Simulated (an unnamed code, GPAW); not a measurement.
# Polarisability and absorbance of two-dimensional TiSeS (model structure), part 3 of 3

Aim: how much light one layer of TiSeS (model structure) absorbs, and at which energies. The structure is a model built here, which may or may not match a known phase. The cell is first relaxed with the unnamed code.

GPAW 26.7.0; DFT, PBE, plane-wave PAW (GPAW data sets), scalar-relativistic, RPA, optical limit.

So far. Step 3 (Ground state): There are states at the Fermi level within the smearing, so the occupations stay smeared and the carriers get a Drude term.

### 5. Dielectric function, RPA (continued)

Some rows of df_x.csv (energy; Re and Im without local fields; Re and Im with them):

```text
0.000000, 2411.375206, -0.000000, 2410.920386, -0.000000
0.460735, 1.890734, 4.872919, 1.471266, 4.813835
0.943989, 7.876585, 8.540195, 7.430038, 8.312417
1.451455, -0.994362, 9.895274, -1.120576, 9.805179
1.984998, 0.262737, 3.797303, -0.018542, 3.658215
2.546682, 1.684994, 3.710909, 1.457429, 3.502091
3.138794, 1.943280, 3.470241, 1.750628, 3.274951
3.763875, 1.951604, 4.897453, 1.681654, 4.559314
4.424758, -0.341727, 4.633363, -0.261048, 4.357333
5.124608, -1.381730, 2.885962, -1.351054, 2.873069
5.866977, -1.212704, 1.909513, -1.317379, 1.885734
6.655862, -0.512003, 1.077840, -0.661397, 1.038129
7.495775, 0.358143, 1.377309, 0.115348, 1.294354
8.391833, 0.435387, 1.509172, 0.141350, 1.300432
9.349861, -0.002638, 2.034711, -0.247432, 1.636723
10.376517, -0.655976, 2.220804, -0.599984, 1.584888
11.479449, -0.919271, 1.500399, -0.683668, 1.005492
12.667487, -1.085365, 1.130666, -0.639860, 0.895181
13.950874, -1.110016, 0.844129, -0.564226, 0.802096
```

Table of absorbance of the free sheet, E ∥ x by photon energy; read off at these points:

```
photon energy (eV)  absorbance of the free sheet, E ∥ x (%)
              0.50                                     1.53
              1.00                                     5.36
              1.31                                     9.33
              1.50                                     7.67
              2.00                                     4.40
              2.50                                     5.19
              3.00                                     5.80
              3.50                                     7.83
              4.00                                     10.8
              4.42                                     10.9
              4.50                                     10.9
              5.00                                     9.37
              5.50                                     8.23
              6.00                                     5.99
              6.50                                     4.57
              7.00                                     4.07
              7.50                                     5.84
              8.00                                     6.03
              8.50                                     6.94
              9.00                                     8.71
              9.50                                     8.66
             10.00                                     9.38
             10.17                                     9.78
             10.50                                     9.20
             11.00                                     7.73
             11.50                                     6.82
             12.00                                     6.56
             12.50                                     7.03
             13.00                                     6.26
             13.50                                     6.24
             14.00                                     6.65
             14.50                                     5.91
```

The Im polarisability per area has structure finer than the step of the table below, so its rows give means over 0.5 eV, whole bins alone (the curve runs from 0.305 to 15.0 eV). Peaks (eV: height): E ∥ x 1.28: 12.5, 3.89: 4.87; E ∥ z 8.09: 0.117, 12.18: 0.221.

Im polarisability per area against photon energy; means over each step:

```
photon energy (eV)  E ∥ x (Å)  E ∥ z (Å)
               1.0       9.24     9.4e-4
               1.5       8.99    0.00178
               2.0       3.81    0.00313
               2.5       3.38    0.00688
               3.0       3.29    0.00761
               3.5       3.88    0.00772
               4.0       4.69     0.0102
               4.5       4.25     0.0113
               5.0       3.26     0.0129
               5.5       2.47     0.0157
               6.0       1.69     0.0280
               6.5       1.15     0.0597
               7.0      0.976     0.0630
               7.5       1.28     0.0840
               8.0       1.29      0.105
               8.5       1.41     0.0961
               9.0       1.66     0.0778
               9.5       1.58     0.0795
              10.0       1.61      0.115
              10.5       1.51      0.141
              11.0       1.21      0.157
              11.5       1.00      0.190
              12.0      0.926      0.211
              12.5      0.930      0.202
              13.0      0.811      0.186
              13.5      0.774      0.181
              14.0      0.788      0.175
              14.5      0.690      0.186
```

Table of Re polarisability per area by photon energy:

```
photon energy (eV)  E ∥ x (Å)  E ∥ z (Å)
               0.5       3.05      0.367
               1.0       7.39      0.369
               1.5      -1.42      0.371
               2.0     0.0486      0.374
               2.5       1.47      0.379
               3.0       1.54      0.378
               3.5       1.83      0.384
               4.0      0.624      0.390
               4.5     -0.422      0.396
               5.0      -1.37      0.406
               5.5      -1.18      0.420
               6.0      -1.24      0.442
               6.5     -0.794      0.441
               7.0     -0.232      0.443
               7.5      0.114      0.442
               8.0    -0.0812      0.446
               8.5      0.199      0.413
               9.0    -0.0414      0.429
               9.5     -0.290      0.462
              10.0     -0.289      0.490
              10.5     -0.671      0.481
              11.0     -0.782      0.490
              11.5     -0.680      0.486
              12.0     -0.585      0.468
              12.5     -0.605      0.432
              13.0     -0.608      0.445
              13.5     -0.545      0.456
              14.0     -0.578      0.482
              14.5     -0.639      0.530
```

### 6. Results

```
strongest absorbance peak : 4.44 eV
peak absorbance           : 10.9 %
```

What this shows: At this level (PBE, RPA) the TiSeS sheet is metallic or nearly so and absorbs 4.4 % of green light at normal incidence. In the base run the highest peak of the absorbance, the carriers’ rise at the lowest energies apart, is 10.9 % of normally incident light, at 4.44 eV (E ∥ x, up to 15 eV). The carriers' damping of 0.03 eV is typed, not computed; it shapes the response at the lowest energies. The run has no spin polarisation; magnetic order or correlation, untested here, could change the spectrum. The sum runs over mesh points, so small or evenly spaced maxima can still be ripples of the mesh. GPAW gives the polarisability directly, with the Coulomb interaction cut off across the sheet. In this version of GPAW the matrix elements of the optical limit are incomplete, which can lower ε − 1 by up to a tenth where first-row anions or d states rule, and shift it by more in d metals. GPAW's carrier term has the form −ωp²/(ω + i·rate)², which damps like twice the rate and fails at low energy, so the curves leave the lowest energies out.

Wall times in the study that this comes from, which may hold more runs than are used here (PBE, TiSeS, 3 atoms), all on 1 thread of Arm Neoverse V2, shared host:

| program | run | k-mesh | cutoff | local-field cutoff | wall time |
| --- | --- | --- | --- | --- | --- |
| unnamed code | cell relaxation | 7×7×1 | 420 eV | – | 25 s |

Each time is that of one step. Some steps read the files of earlier runs, which need not all be listed here.

[Machine, clock and banner lines and Python warnings are left out of the logs.]

[Logs are printed without paths, hosts, clocks, repeated set-up lines and the standing remarks that a program may print on its own settings, such as how far it seeks lower states.]

[Hosts, paths, dates, database ids (printed as entryN), source tags and the programs' standing remarks are cut or masked in the printed files.]
